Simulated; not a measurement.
# Angle-resolved view of the (100) face of wurtzite CdS (8-atom slab), part 2 of 3

Aim: the bands that angle-resolved photoemission would see on the (100) face of wurtzite CdS (8-atom slab), and the vacuum level. Spin–orbit coupling is left out of the bands unless a step names it.

DFT, PBEsol, plane-wave PAW, scalar-relativistic; PAW set soft_1.

So far, gap on the k-mesh (eV): step 2 (relaxing the atoms) 1.59.

## Step 3: Layer-resolved bands, DOS and potential

The main run: bands along the zone's path, each state's share in the top and middle regions, the DOS and the planar potential.

The input, input.yaml:

```yaml
crystal:
  lattice:
    - [4.15, 0.0, 0.0]
    - [0.0, 6.737, 0.0]
    - [0.0, 0.0, 17.7920072343]
  atoms:
    - { symbol: Cd, position: [0.5, 0.4618589976, 0.5978128969] }
    - { symbol: S, position: [0.5, 0.1263070272, 0.6454713854] }
    - { symbol: Cd, position: [1.0, 0.021712786, 0.5787335256] }
    - { symbol: S, position: [1.0, 0.6401211892, 0.5608835913] }
    - { symbol: Cd, position: [1.0, 0.521712786, 0.4212664744] }
    - { symbol: S, position: [1.0, 0.1401211892, 0.4391164087] }
    - { symbol: Cd, position: [0.5, -0.0381410024, 0.4021871031] }
    - { symbol: S, position: [0.5, 0.6263070272, 0.3545286146] }
kpoints:
  mp_grid: { grid: [6, 4, 1] }
scf:
  occupations: { method: fermi_dirac, width: 0.02 }
  n_extra_bands: 14
hamiltonian:
  xc: pbesol
  pseudopotentials: { kind: paw, paw: { folder: soft_1 }, xc_functional: pbe }
output:
  forces: true
  write_potential: true
  volumetric_format: []
  dos:
    projected: true
    de: 0.05
    e_range: [-30, 12]
    method: { smearing: { sigma: 0.12, scheme: gaussian } }
  eigenstates:
    kpoints:
      - [0.5, 0.0, 0.0]
      - [0.46428571, 0.0, 0.0]
      - [0.42857143, 0.0, 0.0]
      - [0.39285714, 0.0, 0.0]
      - [0.35714286, 0.0, 0.0]
      - [0.32142857, 0.0, 0.0]
      # [... 40 more points ...]
      - [0.5, 0.1, 0.0]
      - [0.5, 0.05, 0.0]
    e_range: [-8.0, 6.0]
    unfold:
      supercell_matrix: [[1, 0, 0], [0, 1, 0], [0, 0, 1]]
      layers: { axis: 3, edges: [0.166653, 0.433421, 0.566579, 0.578893, 0.87029] }
```

The run is started by

```bash
$ dft run input.yaml --threads 4 --pin off --max-ram 11264MiB --backend cpu --events-out ev --progress --plain --runs-dir out
```

Numbers of over 12 decimals in the logs are rounded to 6 here.

The log of the run:

```text
[...]
Crystal: 8 atoms, lattice volume = 497.439 Å³
Basis set: ecut = 420 eV, 9669 PW (Γ), exchange–correlation on 60×96×240 points (8 copies of the dense FFT grid, shifted against one another)
Bands: 66, of which v1, the nominal top of the filled ones, is band 52 counted from 1 (51 counted from 0)
Symmetry: 4 space group operations
[...]
k-points: 12 of 24 (time reversal used)
[...]
SCF iter   1: F=—  HF=-36282.347873 eV  |F-HF|=—  |Δ(HF+E_count)|=         —  Δρ=2.65e-2  dr2=7.99e0  ethr=3.10e-3  ⟨swp⟩=9.2  Hψ=3825  notcnv=0  defer=14
[...]
SCF iter   9: F=-36279.851195 eV  HF=-36279.851195 eV  |F-HF|=2.34e-9  |Δ(HF+E_count)|=   4.43e-7  Δρ=2.36e-6  dr2=3.28e-8  ethr=9.62e-11  ⟨swp⟩=24.9  Hψ=7514  notcnv=0
SCF 1 converged in 9 iterations: F = -36279.851195 eV  dr2 = 3.28e-8
[...]
NSCF: frozen V_eff on 48 k-points
[...]
SCF converged after 9 iterations
Free energy (F): -36279.851195 eV
[...]
Internal energy: -36279.851195 eV  (E = F + TS)
E sigma→0 (E₀):  -36279.851195 eV
Fermi energy:    -0.032854 eV
[...]
--- Forces (eV/Å), atoms counted from 1 ---
  atom   1  Cd     0.00000000    -0.02406356    -0.00757868
  atom   2  S      0.00000000     0.02487869    -0.02764609
  atom   3  Cd    -0.00000000    -0.02688855     0.01653997
  atom   4  S      0.00000000     0.02610195    -0.00073700
  atom   5  Cd    -0.00000000    -0.02688855    -0.01653997
  atom   6  S      0.00000000     0.02610195     0.00073700
  atom   7  Cd     0.00000000    -0.02406356     0.00757868
  atom   8  S      0.00000000     0.02487869     0.02764609
  max |Σ_I F_I| component: 5.71e-5 eV/Å
--- Band table (eV; the first three rows and the last of 12) ---
  k-point 0: bands = [... 48 lower, -1.4608, -1.2153, -1.1726, -0.8294, 0.7637, 1.8858, 2.6289, 2.7545, ... 10 higher]
  k-point 1: bands = [... 48 lower, -1.3716, -1.3611, -1.1992, -0.9868, 1.2863, 1.8942, 2.5984, 2.6926, ... 10 higher]
  k-point 2: bands = [... 48 lower, -1.3193, -1.3193, -1.3127, -1.3127, 1.9458, 1.9458, 2.4687, 2.4687, ... 10 higher]
  k-point 11: bands = [... 48 lower, -2.1997, -2.1997, -1.8790, -1.8790, 2.6013, 2.6013, 3.0609, 3.0609, ... 10 higher]
```

The job ended after 91 s (4 threads of Intel Xeon at 2.50GHz (Skylake/Cascade Lake), shared host; peak memory 1.6 GiB).

This step gave:

```yaml
fermi_energy: -0.03285 eV
zero_of_energy: valence-band maximum
share_of_occupied_states_in_no_projected_shell: 0.0115 of the occupied states in the window
ionisation_potential_upper_face: 5.949 eV
upper_vacuum_level_less_the_lowest_empty_level_kohn_sham_affinity: 4.356 eV
ionisation_potential_lower_face: 5.949 eV
```

A(k,E), total over k along the path and E. Zero: valence-band maximum.

Ten even steps from '0' (0.0 eV⁻¹) to '9' (7.3 eV⁻¹), each cell a mean:
```
222221122220000000000144431012
222246421124434444544443456532
654422331000000003565454322356
343322113344444454423445444333
000021122222234540000000000000
000001100001210000000000000000
000000012221000000000000000000
000000000000000000000000000000
000000000000000000000000000000
000000023322110000000000000000
013466777767788995443000000000
654545556556557768977898888777
653232222222432145347899976677
223433220001222100121000012322
234454444443222243310000000122
233222222221233333354100001222
643322100013310000124788877666
000000111100000000000000010000
000000000000000000000000000000
000000000000000000000000000000
000000000000000000000000000000
676655444543322224544566777666
```
Columns: k along the path (Å⁻¹) from 0 to 2.45 (not evenly spaced); rows upwards: E (eV) from -6.90 to 5.27.

A(k,E), top over k along the path and E. Zero: valence-band maximum.

Ten even steps from '0' (0.01 eV⁻¹) to '9' (2.68 eV⁻¹), each cell a mean:
```
111110012210000000000033321011
111234311123334434433343445421
543311220000000002454343222345
222322113334434443312333333222
000010121222123330000000000000
000000100001110000000000000000
000000011121000000000000000000
000000000000000000000000000000
000000000000000000000000000000
000000023322210000000000000000
014466777767889996443000000000
754545545445445557866797888777
653232111112321123346778876666
123322110001121100121000011211
123333333332122233200000000011
222211222211122222243100001222
432211000011110000013566655444
000000010000000000000000000000
000000000000000000000000000000
000000000000000000000000000000
000000000000000000000000000000
555444333333211123333445555544
```
Columns: k along the path (Å⁻¹) from 0 to 2.45 (not evenly spaced); rows upwards: E (eV) from -6.90 to 5.27.

A(k,E), middle over k along the path and E. Zero: valence-band maximum.

Ten even steps from '_' (0.01 eV⁻¹) to '@' (2.26 eV⁻¹), each cell a mean:
```
----------....::----::____________________..==++==--..__::--
--::::--==##**--..::--====--------==++++++====--==**%%##----
****++++--::--::..________________--++**++++++++--::::==****
++++==--....__..::----====--====++****--==++++**++**++======
________::..__..........::--****++..________________________
__________....________..::::________________________________
______________....::::..____________________________________
____________________________________________________________
____________________________________________________________
______________..::::......__________________________________
__..::::==++++++++++==============--::::..__________________
====--==------==++++++******%%%%**####******##**##**##++====
++==::..::..--::--::----++++::::++**====**%%%%@@@@**====++++
::::------==--::______..........____..::..________::==--::::
----==++**++++**++++==--::::::::----==..______________::----
::------::::::::::::::::--============##++::________........
%%**++++----....__..::====::..........--==%%@@@@@@%%%%%%@@%%
____________..::::::..____________________________....______
____________________________________________________________
____________________________________________________________
____________________________________________________________
++**++++====------------::::....::--==----==++********++++++
```
Columns: k along the path (Å⁻¹) from 0 to 2.45 (not evenly spaced); rows upwards: E (eV) from -6.90 to 5.27.

Peaks of A(k,E) at the labelled points: for each region the eleven nearest the zero at most, each over 6 % of that point's highest, and the highest may be left out; weight and spread sum the levels within three half widths or 0.3 eV, so near peaks share levels. Peaks of the spectral function, the first 40 of 116 rows:

| point | weight on | E (eV) | A (1/eV) | weight near the peak | rms spread of levels (eV) |
| --- | --- | --- | --- | --- | --- |
| X | total | -3.68 | 6.725 | 2 | 0.122 |
| X | total | -3.16 | 6.793 | 2 | 0.119 |
| X | total | -2.92 | 6.756 | 2 | 0.119 |
| X | total | -2.04 | 6.895 | 2 | 0.139 |
| X | total | -1.74 | 12.17 | 3 | 0.078 |
| X | total | -1.58 | 7.616 | 3 | 0.078 |
| X | total | -0.98 | 13.52 | 3 | 0.056 |
| X | total | -0.88 | 8.461 | 3 | 0.056 |
| X | total | 3.52 | 7.25 | 3 | 0.115 |
| X | total | 3.68 | 8.34 | 4 | 0.125 |
| X | total | 3.82 | 11.88 | 4 | 0.125 |
| X | top | -3.68 | 1.521 | 0.538 | 0.12 |
| X | top | -3.16 | 2.674 | 0.605 | 0.112 |
| X | top | -2.92 | 1.418 | 0.605 | 0.112 |
| X | top | -2.04 | 1.858 | 0.707 | 0.134 |
| X | top | -1.74 | 5.011 | 1.065 | 0.067 |
| X | top | -1.6 | 1.874 | 1.065 | 0.067 |
| X | top | -0.98 | 4.911 | 1.137 | 0.058 |
| X | top | -0.88 | 3.369 | 1.137 | 0.058 |
| X | top | 3.52 | 1.456 | 0.909 | 0.103 |
| X | top | 3.68 | 2.882 | 1.142 | 0.109 |
| X | top | 3.82 | 3.595 | 1.142 | 0.109 |
| X | middle | -3.92 | 2.308 | 1.231 | 0.175 |
| X | middle | -3.68 | 2.873 | 0.732 | 0.12 |
| X | middle | -3.16 | 1.027 | 0.613 | 0.098 |
| X | middle | -2.92 | 3.141 | 0.613 | 0.098 |
| X | middle | -2.04 | 2.739 | 0.489 | 0.099 |
| X | middle | -1.74 | 1.558 | 0.65 | 0.074 |
| X | middle | -1.58 | 2.986 | 0.65 | 0.074 |
| X | middle | -0.98 | 3.041 | 0.566 | 0.045 |
| X | middle | 3.52 | 3.812 | 1.07 | 0.118 |
| X | middle | 3.68 | 2.404 | 1.537 | 0.14 |
| X | middle | 3.84 | 4.291 | 0.977 | 0.065 |
| Γ | total | -3.34 | 6.419 | 1 | 0 |
| Γ | total | -2.9 | 6.868 | 2 | 0.092 |
| Γ | total | -2.72 | 6.878 | 2 | 0.092 |
| Γ | total | -1.82 | 6.521 | 1 | 0 |
| Γ | total | -1.2 | 6.659 | 1 | 0 |
| Γ | total | -0.84 | 11.05 | 3 | 0.106 |
| Γ | total | -0.62 | 7.393 | 5 | 0.219 |

The DOS has structure finer than the step of the table below, so its rows give means over 0.5 eV, whole bins alone (the curve runs from -14.1 to 6.47 eV). Peaks (eV: height): total -11.53: 15.7, -7.63: 61.1, -7.23: 39.9, -1.13: 13.5; Cd 4d -7.63: 58.6, -7.23: 38.7; S 3p -3.83: 5.30, -1.53: 6.94, -1.13: 12.0, -0.53: 9.41; S 3s -12.03: 9.03, -11.53: 12.9; Cd 5s -3.83: 2.61, -3.53: 1.86, 3.37: 3.50, 4.57: 2.88.

* holds the states left over by the projection beside any projected weight of its own. The DOS by E, zero at the valence-band maximum; means over each step; values in states/eV/cell:

| E (eV) | total | Cd 4d | S 3p | S 3s | Cd 5s | Cd 5p* |
| --- | --- | --- | --- | --- | --- | --- |
| -13.0 | 0 | 0 | 0 | 0 | 0 | 0 |
| -12.5 | 1.30 | 0.0669 | 0.00376 | 0.990 | 0.237 | 7.5e-4 |
| -12.0 | 6.95 | 0.567 | 0.0149 | 5.71 | 0.628 | 0.0125 |
| -11.5 | 7.70 | 0.807 | 0.0665 | 6.30 | 0.495 | 0.0373 |
| -11.0 | 0.0394 | 0.00448 | 3.6e-4 | 0.0327 | 0.00173 | 2.0e-4 |
| -10.5 | 0 | 0 | 0 | 0 | 0 | 0 |
| -10.0 | 0 | 0 | 0 | 0 | 0 | 0 |
| -9.5 | 0 | 0 | 0 | 0 | 0 | 0 |
| -9.0 | 0 | 0 | 0 | 0 | 0 | 0 |
| -8.5 | 0.00226 | 0.00208 | 1.8e-4 | 0 | 0 | 0 |
| -8.0 | 11.3 | 10.6 | 0.651 | 0.0444 | 0.0438 | 0.0164 |
| -7.5 | 42.0 | 40.3 | 1.29 | 0.202 | 0.161 | 0.0534 |
| -7.0 | 24.4 | 23.0 | 0.390 | 0.709 | 0.202 | 0.0373 |
| -6.5 | 2.34 | 2.07 | 0.0306 | 0.217 | 0.0179 | 0.00692 |
| -6.0 | 0 | 0 | 0 | 0 | 0 | 0 |
| -5.5 | 0 | 0 | 0 | 0 | 0 | 0 |
| -5.0 | 0 | 0 | 0 | 0 | 0 | 0 |
| -4.5 | 0.191 | 0.00602 | 0.124 | 0.00205 | 0.0562 | 0.00303 |
| -4.0 | 5.06 | 0.244 | 3.10 | 0.115 | 1.53 | 0.0667 |
| -3.5 | 5.47 | 0.289 | 3.37 | 0.225 | 1.50 | 0.0877 |
| -3.0 | 3.50 | 0.174 | 2.36 | 0.195 | 0.676 | 0.0947 |
| -2.5 | 3.67 | 0.178 | 2.77 | 0.146 | 0.435 | 0.144 |
| -2.0 | 4.89 | 0.214 | 4.25 | 0.0359 | 0.152 | 0.243 |
| -1.5 | 7.22 | 0.364 | 6.26 | 0.0714 | 0.204 | 0.313 |
| -1.0 | 10.2 | 0.490 | 9.08 | 0.0478 | 0.118 | 0.419 |
| -0.5 | 7.26 | 0.397 | 6.59 | 0.0166 | 0.0403 | 0.218 |
| 0.0 | 0.582 | 0.0460 | 0.521 | 2.1e-4 | 4.8e-4 | 0.0140 |
| 0.5 | 0.00177 | 1.5e-4 | 0.00158 | 0 | 0 | 3.5e-5 |
| 1.0 | 0 | 0 | 1.2e-5 | 0 | 2.3e-5 | 0 |
| 1.5 | 0.154 | 0.00148 | 0.0423 | 0.0267 | 0.0791 | 0.00487 |
| 2.0 | 0.403 | 0.00373 | 0.122 | 0.0567 | 0.200 | 0.0193 |
| 2.5 | 1.19 | 0.00958 | 0.335 | 0.132 | 0.595 | 0.118 |
| 3.0 | 1.98 | 0.0121 | 0.484 | 0.132 | 0.883 | 0.471 |
| 3.5 | 6.10 | 0.0321 | 1.33 | 0.257 | 2.31 | 2.18 |
| 4.0 | 5.16 | 0.0162 | 0.856 | 0.104 | 1.40 | 2.79 |
| 4.5 | 7.63 | 0.0222 | 1.41 | 0.0987 | 2.12 | 3.99 |
| 5.0 | 1.64 | 0.00549 | 0.292 | 0.00993 | 0.420 | 0.911 |
| 5.5 | 4.59 | 0.00936 | 0.303 | 0.00995 | 0.250 | 4.02 |
| 6.0 | 5.98 | 0.00825 | 0.234 | 0.00926 | 0.190 | 5.54 |

This run's widths, added to any smearing of the DOS itself: Gaussian 0.2 eV, Lorentzian 0.1 eV plus 0.05 an eV of depth. Intensity against binding energy, zero at the valence-band maximum; values in % of the maximum within 13 eV:

| binding energy (eV) | 21.2 eV | 40.8 eV | 1486.7 eV | 5414.7 eV |
| --- | --- | --- | --- | --- |
| -1.0 | 1.22 | 0.188 | 0.221 | 0.256 |
| -0.5 | 2.20 | 0.239 | 0.293 | 0.331 |
| 0.0 | 10.6 | 0.569 | 0.782 | 0.776 |
| 0.5 | 77.7 | 2.65 | 4.17 | 3.84 |
| 1.0 | 96.4 | 3.10 | 5.07 | 4.99 |
| 1.5 | 69.8 | 2.45 | 4.02 | 4.52 |
| 2.0 | 47.5 | 1.73 | 2.86 | 3.39 |
| 2.5 | 31.9 | 1.55 | 2.63 | 4.40 |
| 3.0 | 27.6 | 1.64 | 2.83 | 5.61 |
| 3.5 | 35.6 | 2.24 | 4.00 | 8.89 |
| 4.0 | 29.6 | 2.12 | 3.58 | 7.81 |
| 4.5 | 6.67 | 1.50 | 1.80 | 2.59 |
| 5.0 | 3.47 | 1.98 | 2.10 | 2.39 |
| 5.5 | 3.79 | 3.17 | 3.28 | 3.50 |
| 6.0 | 6.27 | 6.27 | 6.43 | 6.72 |
| 6.5 | 18.4 | 20.0 | 20.6 | 21.5 |
| 7.0 | 61.1 | 67.5 | 69.0 | 70.4 |
| 7.5 | 91.8 | 99.5 | 99.5 | 99.5 |
| 8.0 | 44.2 | 46.4 | 46.1 | 46.2 |
| 8.5 | 10.8 | 11.3 | 11.4 | 11.6 |
| 9.0 | 4.53 | 4.77 | 4.90 | 5.28 |
| 9.5 | 2.54 | 2.72 | 2.91 | 3.48 |
| 10.0 | 1.64 | 1.87 | 2.19 | 3.10 |
| 10.5 | - | 1.59 | 2.20 | 3.98 |
| 11.0 | - | 2.09 | 3.73 | 8.59 |
| 11.5 | - | 4.25 | 8.99 | 23.0 |
| 12.0 | - | 3.82 | 8.89 | 23.6 |
| 12.5 | - | 1.93 | 4.42 | 11.7 |
| 13.0 | - | 0.860 | 1.69 | 4.09 |
| 13.5 | - | 0.535 | 0.921 | 2.04 |
| 14.0 | - | 0.391 | 0.614 | 1.26 |

Maxima picked by a test of local sharpness, so broad peaks and shoulders can be missing; peaks within 0.45 eV of a curve's cut are left out. Valence peaks, by row:

| photon energy (eV) | binding energy (eV) | height (% of the maximum within 13 eV) | main shell | its share (%) |
| --- | --- | --- | --- | --- |
| 21.2 | 7.553 | 92.48 | Cd 4d | 88.97 |
| 21.2 | 3.753 | 37.29 | S 3p | 95.51 |
| 21.2 | 2.753 | 33.1 | S 3p | 96.19 |
| 21.2 | 1.103 | 100 | S 3p | 97.61 |
| 40.8 | 11.6 | 4.446 | Cd 4d | 51.29 |
| 40.8 | 7.503 | 100 | Cd 4d | 99.75 |
| 1487 | 11.65 | 9.624 | S 3s | 73.88 |
| 1487 | 7.503 | 100 | Cd 4d | 99.16 |
| 1487 | 3.753 | 4.237 | Cd 4d | 41.98 |
| 1487 | 1.103 | 5.335 | S 3p | 55.51 |
| 5415 | 11.65 | 24.92 | S 3s | 85.33 |
| 5415 | 7.503 | 100 | Cd 4d | 97.91 |
| 5415 | 3.753 | 9.542 | Cd 5s | 62.52 |
| 5415 | 2.803 | 6.12 | Cd 5s | 47.37 |
| 5415 | 1.153 | 5.319 | Cd 4d | 38.31 |

From the valence-band maximum. The planar mean, electrostatic potential by z:

| z (Å) | planar mean, electrostatic potential (eV) |
| --- | --- |
| 0 | 5.95 |
| 1 | 5.95 |
| 2 | 5.95 |
| 3 | 5.95 |
| 4 | 5.93 |
| 5 | 5.58 |
| 6 | 0.912 |
| 7 | -4.72 |
| 8 | -3.72 |
| 9 | 3.33 |
| 10 | -5.38 |
| 11 | -3.97 |
| 12 | 2.33 |
| 13 | 5.75 |
| 14 | 5.94 |
| 15 | 5.95 |
| 16 | 5.95 |
| 17 | 5.95 |

Shapes are the site's partial DOS without matrix elements, which overweights lines from ligand s bands. The intensity by emission energy less the core level's binding energy, zero at the valence-band maximum; read off at these points; values in % of the unpolarised maximum:

| emission energy less the core level's binding energy (eV) | S K-beta | S K-beta, E along x | S K-beta, E along y | S K-beta, E along z | S L2,3 |
| --- | --- | --- | --- | --- | --- |
| -14.0 | 0.345 | 0.345 | 0.352 | 0.338 | 4.66 |
| -13.0 | 0.476 | 0.440 | 0.485 | 0.502 | 21.3 |
| -12.0 | 0.769 | 0.594 | 0.739 | 0.975 | 94.9 |
| -11.0 | 0.909 | 0.813 | 0.871 | 1.04 | 44.2 |
| -10.0 | 1.16 | 1.29 | 1.21 | 0.980 | 7.09 |
| -9.0 | 2.46 | 3.05 | 2.63 | 1.70 | 2.97 |
| -8.0 | 8.26 | 10.2 | 9.30 | 5.29 | 4.15 |
| -7.0 | 7.99 | 9.01 | 8.55 | 6.42 | 11.5 |
| -6.0 | 4.51 | 5.08 | 4.76 | 3.68 | 2.87 |
| -5.0 | 8.72 | 10.5 | 9.83 | 5.86 | 0.947 |
| -4.0 | 33.1 | 41.1 | 36.8 | 21.3 | 3.50 |
| -3.0 | 45.2 | 47.3 | 46.3 | 42.1 | 5.46 |
| -2.0 | 69.8 | 74.3 | 73.2 | 61.8 | 2.21 |
| -1.4 | 94.4 | 86.8 | 97.5 | 98.8 | 1.95 |
| -1.2 | 99.0 | 84.6 | 98.7 | 114 | 1.83 |
| -1.1 | 99.8 | 82.3 | 97.0 | 120 | 1.72 |
| -1.0 | 99.4 | 79.3 | 93.8 | 125 | 1.60 |
| -0.8 | 94.4 | 71.5 | 83.4 | 128 | 1.29 |
| 0.0 | 37.9 | 31.9 | 28.3 | 53.7 | 0.323 |
| 1.0 | 7.28 | 6.60 | 6.09 | 9.17 | 0.164 |

Window up to 6.5 eV. Shell moments, by row:

| element | shell | occupied states an atom | centre of occupied part (eV) | rms width of occupied part (eV) | centre up to the window's top (eV) | rms width up to the window's top (eV) |
| --- | --- | --- | --- | --- | --- | --- |
| Cd | 5s | 0.8132 | -5.349 | 3.594 | -0.1108 | 5.188 |
| Cd | 5p* | 0.2209 | -2.344 | 2.305 | 4.665 | 2.226 |
| Cd | 4d | 9.972 | -7.32 | 1.174 | -7.302 | 1.258 |
| S | 3s | 1.883 | -10.94 | 2.39 | -10.18 | 3.96 |
| S | 3p | 5.109 | -2.148 | 1.78 | -1.408 | 2.635 |

(Continued in part 3 of 3.)

[Logs are printed without paths, hosts, clocks, repeated set-up lines and the standing remarks that a program may print on its own settings, such as how far it seeks lower states.]

[Hosts, paths, dates, database ids (printed as entryN), source tags and the programs' standing remarks are cut or masked in the printed files.]

[Maps of the electrostatic potential energy from the program leave out the sawtooth potential of an applied field or a dipole correction, so their vacuum need not be flat; work functions include it.]
